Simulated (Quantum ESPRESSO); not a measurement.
# NaF (Fm-3m): a volume series of phonon spectra

Aim: how the vibrations of NaF shift with volume, and the expansion that follows.

Experimental results on record:
- volume expansion coefficient 95.1 1e-6/K and heat capacity C_P per formula unit 46.9 J/mol/K near room temperature (given in “High-Throughput Prediction of Finite-Temperature Properties using the Quasi-Harmonic Approximation”, 2016, arXiv:1603.06924)
- volume expansion coefficient 102.6 1e-6/K near room temperature (given in “Descriptors for thermal expansion in solids”, 2017, arXiv:1701.03966)

Method: DFT PBEsol, scalar-relativistic, plane waves, GBRV ultrasoft pseudopotentials, in Quantum ESPRESSO 7.5.

**1. The structure**

The structure is cubic, space group Fm-3m (No. 225). Conventional cell: a = 4.640 Å, b = 4.640 Å, c = 4.640 Å, α = 90.00°, β = 90.00°, γ = 90.00°. Na has 6 F at 2.32 Å nearest. Nearest to F lie 6 Na at 2.32 Å. Farther neighbours and most contacts between anions are not listed.

**2. A first coarse run**

A cheap single point shows whether the cell is a metal or an insulator and how far it is from rest; that sets the k-mesh and the occupations of what follows.

File probe.in:

```
&CONTROL
  calculation = 'scf'
  prefix      = 'x'
  outdir      = './tmp'
  pseudo_dir  = './pseudo'
  tprnfor     = .true.
  tstress     = .true.
  verbosity   = 'high'
/
&SYSTEM
  ibrav       = 0
  nat         = 2
  ntyp        = 2
  ecutwfc     = 45.0
  ecutrho     = 270.0
  occupations = 'smearing'
  smearing    = 'gaussian'
  degauss     = 0.01
/
&ELECTRONS
  conv_thr         = 1.0d-07
  mixing_beta      = 0.7
  electron_maxstep = 100
/
ATOMIC_SPECIES
 Na     22.9898  Na.upf
 F      18.9984  F.upf
CELL_PARAMETERS angstrom
     0.000000000    2.320000000    2.320000000
     2.320000000    0.000000000    2.320000000
     2.320000000    2.320000000    0.000000000
ATOMIC_POSITIONS crystal
 Na     0.000000000   0.000000000   0.000000000
 F      0.500000000   0.500000000   0.500000000
K_POINTS automatic
 6 6 6 0 0 0
```

Started as:

```bash
$ OMP_NUM_THREADS=1 mpirun -n 4 pw.x -nk 4 -in probe.in > probe.out
```

What it wrote:

```text
Program PWSCF v.7.5

     This program is part of the open-source Quantum ESPRESSO suite
     for quantum simulation of materials; please cite
         "P. Giannozzi et al., J. Phys.:Condens. Matter 21 395502 (2009);
         "P. Giannozzi et al., J. Phys.:Condens. Matter 29 465901 (2017);
         "P. Giannozzi et al., J. Chem. Phys. 152 154105 (2020);
     in publications or presentations arising from this work. More details at

     Message from routine setup:
     using ibrav=0 with symmetry is DISCOURAGED, use correct ibrav instead

     G-vector sticks info
     --------------------
     sticks:   dense  smooth     PW     G-vecs:    dense   smooth      PW
     Sum         721     475    151                12627     6855    1243

     Using Slab Decomposition

     bravais-lattice index     =            0
     lattice parameter (alat)  =       6.2001  a.u.
     unit-cell volume          =     168.5352 (a.u.)^3
     number of atoms/cell      =            2
     number of atomic types    =            2
     number of electrons       =        16.00
     number of Kohn-Sham states=           12
     kinetic-energy cutoff     =      45.0000  Ry
     charge density cutoff     =     270.0000  Ry
     scf convergence threshold =      1.0E-07
     mixing beta               =       0.7000
     number of iterations used =            8  plain     mixing
     Exchange-correlation= SLA  PW   PSX  PSC
                           (   1   4  10   8   0   0   0)

     celldm(1)=   6.200145  celldm(2)=   0.000000  celldm(3)=   0.000000
     celldm(4)=   0.000000  celldm(5)=   0.000000  celldm(6)=   0.000000

     crystal axes: (cart. coord. in units of alat)
               a(1) = (   0.000000   0.707107   0.707107 )
               a(2) = (   0.707107   0.000000   0.707107 )
               a(3) = (   0.707107   0.707107   0.000000 )

     reciprocal axes: (cart. coord. in units 2 pi/alat)
               b(1) = ( -0.707107  0.707107  0.707107 )
               b(2) = (  0.707107 -0.707107  0.707107 )
               b(3) = (  0.707107  0.707107 -0.707107 )

     PseudoPot. # 1 for Na read from file:
     ./pseudo/Na.upf
     Pseudo is Ultrasoft, Zval =  9.0
     Using radial grid of  819 points,  5 beta functions with:
                l(1) =   0
                l(2) =   0
                l(3) =   1
                l(4) =   1
                l(5) =   2
     Q(r) pseudized with  8 coefficients,  rinner =    1.250   1.250   1.250
                                                       1.250   1.250

     PseudoPot. # 2 for F  read from file:
     ./pseudo/F.upf
     Pseudo is Ultrasoft, Zval =  7.0
     Using radial grid of  799 points,  4 beta functions with:
                l(1) =   0
                l(2) =   0
                l(3) =   1
                l(4) =   1
     Q(r) pseudized with  8 coefficients,  rinner =    0.950   0.950   0.950

     atomic species   valence    mass     pseudopotential
     Na                9.00    22.98980     Na( 1.00)
     F                 7.00    18.99840     F ( 1.00)

     48 Sym. Ops., with inversion, found

                                    s                        frac. trans.

      isym =  1     identity

 cryst.   s( 1) = (     1          0          0      )
                  (     0          1          0      )
                  (     0          0          1      )

 cart.    s( 1) = (  1.0000000 -0.0000000  0.0000000 )
                  ( -0.0000000  1.0000000  0.0000000 )
                  ( -0.0000000  0.0000000  1.0000000 )

      isym =  2     180 deg rotation - cart. axis [0,0,1]

 cryst.   s( 2) = (     0          1         -1      )
                  (     1          0         -1      )
                  (     0          0         -1      )

 cart.    s( 2) = ( -1.0000000  0.0000000  0.0000000 )
                  (  0.0000000 -1.0000000  0.0000000 )
                  (  0.0000000 -0.0000000  1.0000000 )

      isym =  3     180 deg rotation - cart. axis [0,1,0]

 cryst.   s( 3) = (     0         -1          1      )
                  (     0         -1          0      )
                  (     1         -1          0      )

 cart.    s( 3) = ( -1.0000000 -0.0000000 -0.0000000 )
                  (  0.0000000  1.0000000 -0.0000000 )
                  (  0.0000000  0.0000000 -1.0000000 )

      isym =  4     180 deg rotation - cart. axis [1,0,0]

 cryst.   s( 4) = (    -1          0          0      )
                  (    -1          0          1      )
                  (    -1          1          0      )

 cart.    s( 4) = (  1.0000000  0.0000000 -0.0000000 )
                  ( -0.0000000 -1.0000000 -0.0000000 )
                  ( -0.0000000 -0.0000000 -1.0000000 )

      isym =  5     180 deg rotation - cart. axis [1,1,0]

 cryst.   s( 5) = (    -1          0          1      )
[...]
cart.    s( 5) = ( -0.0000000  1.0000000 -0.0000000 )
[...]
isym =  6     180 deg rotation - cart. axis [1,-1,0]

 cryst.   s( 6) = (     0         -1          0      )
[...]
cart.    s( 6) = (  0.0000000 -1.0000000 -0.0000000 )
[...]
isym =  7      90 deg rotation - cart. axis [0,0,-1]

 cryst.   s( 7) = (     0          1          0      )
[...]
cart.    s( 7) = (  0.0000000  1.0000000  0.0000000 )
[...]
isym =  8      90 deg rotation - cart. axis [0,0,1]

 cryst.   s( 8) = (     1          0         -1      )
[...]
cart.    s( 8) = ( -0.0000000 -1.0000000  0.0000000 )
[...]
isym =  9     180 deg rotation - cart. axis [1,0,1]

 cryst.   s( 9) = (    -1          1          0      )
[...]
cart.    s( 9) = (  0.0000000  0.0000000  1.0000000 )
[...]
isym = 10     180 deg rotation - cart. axis [-1,0,1]

 cryst.   s(10) = (     0          0         -1      )
[...]
cart.    s(10) = ( -0.0000000  0.0000000 -1.0000000 )
[...]
isym = 11      90 deg rotation - cart. axis [0,1,0]

 cryst.   s(11) = (     0          0          1      )
[...]
cart.    s(11) = ( -0.0000000 -0.0000000  1.0000000 )
[...]
isym = 12      90 deg rotation - cart. axis [0,-1,0]

 cryst.   s(12) = (     1         -1          0      )
[...]
cart.    s(12) = (  0.0000000 -0.0000000 -1.0000000 )
[...]
isym = 13     180 deg rotation - cart. axis [0,1,1]

 cryst.   s(13) = (     1          0          0      )
[...]
11.2579  12.9747  20.6461  20.6461

     occupation numbers
     1.0000   1.0000   1.0000   1.0000   1.0000   1.0000   1.0000   1.0000
     0.0000   0.0000   0.0000   0.0000

          k = 0.2357 0.0000-0.0000 (   869 PWs)   bands (ev):

   -46.1152 -18.6600 -18.1737 -18.1737 -17.8215   0.1231   0.5636   0.5636
     8.0266  16.7676  19.7012  19.7012

     occupation numbers
     1.0000   1.0000   1.0000   1.0000   1.0000   1.0000   1.0000   1.0000
     0.0000   0.0000   0.0000   0.0000

          k = 0.3536 0.1179-0.1179 (   857 PWs)   bands (ev):

   -46.1097 -18.8004 -18.1835 -18.1824 -17.6354  -0.3950   0.4045   0.4469
     9.6369  14.9947  19.4221  20.0546

     occupation numbers
     1.0000   1.0000   1.0000   1.0000   1.0000   1.0000   1.0000   1.0000
     0.0000   0.0000   0.0000   0.0000

          k =-0.2357-0.4714 0.4714 (   850 PWs)   bands (ev):

   -46.1052 -18.9051 -18.1979 -18.1831 -17.4880  -0.7393   0.2191   0.3752
    11.5903  13.3579  18.4928  20.4240

     occupation numbers
     1.0000   1.0000   1.0000   1.0000   1.0000   1.0000   1.0000   1.0000
     0.0000   0.0000   0.0000   0.0000

          k =-0.1179-0.3536 0.3536 (   858 PWs)   bands (ev):

   -46.1063 -18.9063 -18.2058 -18.1730 -17.4891  -0.6602   0.2075   0.4178
    10.9574  13.9413  18.3333  20.9226

     occupation numbers
     1.0000   1.0000   1.0000   1.0000   1.0000   1.0000   1.0000   1.0000
     0.0000   0.0000   0.0000   0.0000

          k = 0.0000-0.2357 0.2357 (   857 PWs)   bands (ev):

[...]
occupation numbers
[...]
k = 0.4714 0.0000-0.0000 (   866 PWs)   bands (ev):

[...]
occupation numbers
[...]
k =-0.1179-0.5893 0.5893 (   853 PWs)   bands (ev):

[...]
occupation numbers
[...]
k =-0.0000-0.4714 0.4714 (   866 PWs)   bands (ev):

[...]
occupation numbers
[...]
k =-0.7071 0.0000 0.0000 (   846 PWs)   bands (ev):

   -46.1021 -18.3023 -18.2141 -18.2141 -18.1268  -0.6259   0.2636   0.2636
    13.6267  13.7512  14.1679  20.2807

     occupation numbers
     1.0000   1.0000   1.0000   1.0000   1.0000   1.0000   1.0000   1.0000
     0.0000   0.0000   0.0000   0.0000

          k =-0.2357-0.4714 0.7071 (   857 PWs)   bands (ev):

   -46.1053 -18.7746 -18.2202 -18.1940 -17.6134  -0.5165   0.1401   0.3330
    11.2858  14.2193  17.5406  19.2806

     occupation numbers
     1.0000   1.0000   1.0000   1.0000   1.0000   1.0000   1.0000   1.0000
     0.0000   0.0000   0.0000   0.0000

          k =-0.1179-0.3536 0.5893 (   852 PWs)   bands (ev):

   -46.1031 -18.7538 -18.2368 -18.2126 -17.5995  -0.4773  -0.0688   0.2546
    12.8776  13.3961  16.7150  18.5144

     occupation numbers
     1.0000   1.0000   1.0000   1.0000   1.0000   1.0000   1.0000   1.0000
     0.0000   0.0000   0.0000   0.0000

          k =-0.7071 0.2357 0.0000 (   858 PWs)   bands (ev):

   -46.1021 -18.5614 -18.2800 -18.2359 -17.7531  -0.4281   0.0140   0.1364
    13.6553  13.7173  15.1535  18.2419

     occupation numbers
     1.0000   1.0000   1.0000   1.0000   1.0000   1.0000   1.0000   1.0000
     0.0000   0.0000   0.0000   0.0000

     the Fermi energy is     5.6592 ev

!    total energy              =    -143.91550380 Ry
     estimated scf accuracy    <          8.5E-10 Ry
     smearing contrib. (-TS)   =      -0.00000000 Ry
     internal energy E=F+TS    =    -143.91550380 Ry

     The total energy is F=E-TS. E is the sum of the following terms:
     one-electron contribution =     -86.85264470 Ry
     hartree contribution      =      50.02833554 Ry
     xc contribution           =     -23.45628600 Ry
     ewald contribution        =     -83.63490864 Ry

     convergence has been achieved in   7 iterations

     Forces acting on atoms (cartesian axes, Ry/au):

     atom    1 type  1   force =    -0.00000000   -0.00000000    0.00000000
     atom    2 type  2   force =    -0.00000000   -0.00000000    0.00000000
     The non-local contrib.  to forces
     atom    1 type  1   force =    -0.00000000   -0.00000000   -0.00000000
     atom    2 type  2   force =    -0.00000000    0.00000000    0.00000000
     The ionic contribution  to forces
     atom    1 type  1   force =    -0.00000000   -0.00000000   -0.00000000
     atom    2 type  2   force =    -0.00000000    0.00000000   -0.00000000
     The local contribution  to forces
     atom    1 type  1   force =    -0.00000000   -0.00000000   -0.00000000
     atom    2 type  2   force =     0.00000000    0.00000000    0.00000000
     The core correction contribution to forces
     atom    1 type  1   force =     0.00000000    0.00000000    0.00000000
     atom    2 type  2   force =     0.00000000    0.00000000    0.00000000
     The Hubbard contrib.    to forces
     atom    1 type  1   force =     0.00000000    0.00000000    0.00000000
     atom    2 type  2   force =     0.00000000    0.00000000    0.00000000
     The SCF correction term to forces
     atom    1 type  1   force =     0.00000000   -0.00000000   -0.00000000
     atom    2 type  2   force =     0.00000000   -0.00000000    0.00000000

     Total force =     0.000000     Total SCF correction =     0.000000

     Computing stress (Cartesian axis) and pressure

          total   stress  (Ry/bohr**3)                   (kbar)     P=        1.76
   0.00001197  -0.00000000  -0.00000000            1.76       -0.00       -0.00
  -0.00000000   0.00001197   0.00000000           -0.00        1.76        0.00
  -0.00000000   0.00000000   0.00001197           -0.00        0.00        1.76

     kinetic stress (kbar)  20393.61     -0.00     -0.00
                               -0.00  20393.61     -0.00
                               -0.00     -0.00  20393.61

     local   stress (kbar)  30207.03      0.00     -0.00
                                0.00  30207.03      0.00
                               -0.00      0.00  30207.03

     nonloc. stress (kbar) -34325.38     -0.00     -0.00
                               -0.00 -34325.38     -0.00
                               -0.00     -0.00 -34325.38

     hartree stress (kbar)  14555.66      0.00      0.00
                                0.00  14555.66      0.00
                                0.00      0.00  14555.66

     exc-cor stress (kbar)  -6495.72      0.00     -0.00
                                0.00  -6495.72      0.00
                               -0.00      0.00  -6495.72

     corecor stress (kbar)      0.00      0.00      0.00
                                0.00      0.00      0.00
                                0.00      0.00      0.00

     ewald   stress (kbar) -24333.44      0.00      0.00
                                0.00 -24333.44      0.00
                                0.00      0.00 -24333.44

     hubbard stress (kbar)      0.00      0.00      0.00
                                0.00      0.00      0.00
                                0.00      0.00      0.00

     DFT-D   stress (kbar)      0.00      0.00      0.00
[...]
XDM     stress (kbar)      0.00      0.00      0.00
[...]
dft-nl  stress (kbar)      0.00      0.00      0.00
                                0.00      0.00      0.00
                                0.00      0.00      0.00

     TS-vdW  stress (kbar)      0.00      0.00      0.00
                                0.00      0.00      0.00
                                0.00      0.00      0.00

     MDB     stress (kbar)      0.00      0.00      0.00
                                0.00      0.00      0.00
                                0.00      0.00      0.00

     3D-RISM stress (kbar)      0.00      0.00      0.00
                                0.00      0.00      0.00
                                0.00      0.00      0.00

     Writing all to output data dir ./tmp/x.save/ :
     XML data file, charge density, pseudopotentials, collected wavefunctions

   JOB DONE.
```

Run time: 2.5 s. Hardware: 4 MPI ranks of Arm Neoverse N1, shared host.

A gap read on the k-mesh alone can miss the band edges.

Numbers from this step:

```
volume per atom   : 12.49 Å³
pressure          : 0.1760 GPa
gap on the k-mesh : 6.135 eV
```

The start is under 0.18 GPa at this level and looks like an insulator or semiconductor on this mesh.

(Continued in part 2 of 8.)

[Logs are printed without paths, hosts, clocks, repeated set-up lines and the standing remarks that a program may print on its own settings, such as how far it seeks lower states.]

[Hosts, paths, dates, database ids (printed as entryN), source tags and the programs' standing remarks are cut or masked in the printed files.]

[A step with changed settings may run another functional than the one named; its input shows which.]

[Of the runs on displaced cells, only some may be shown.]
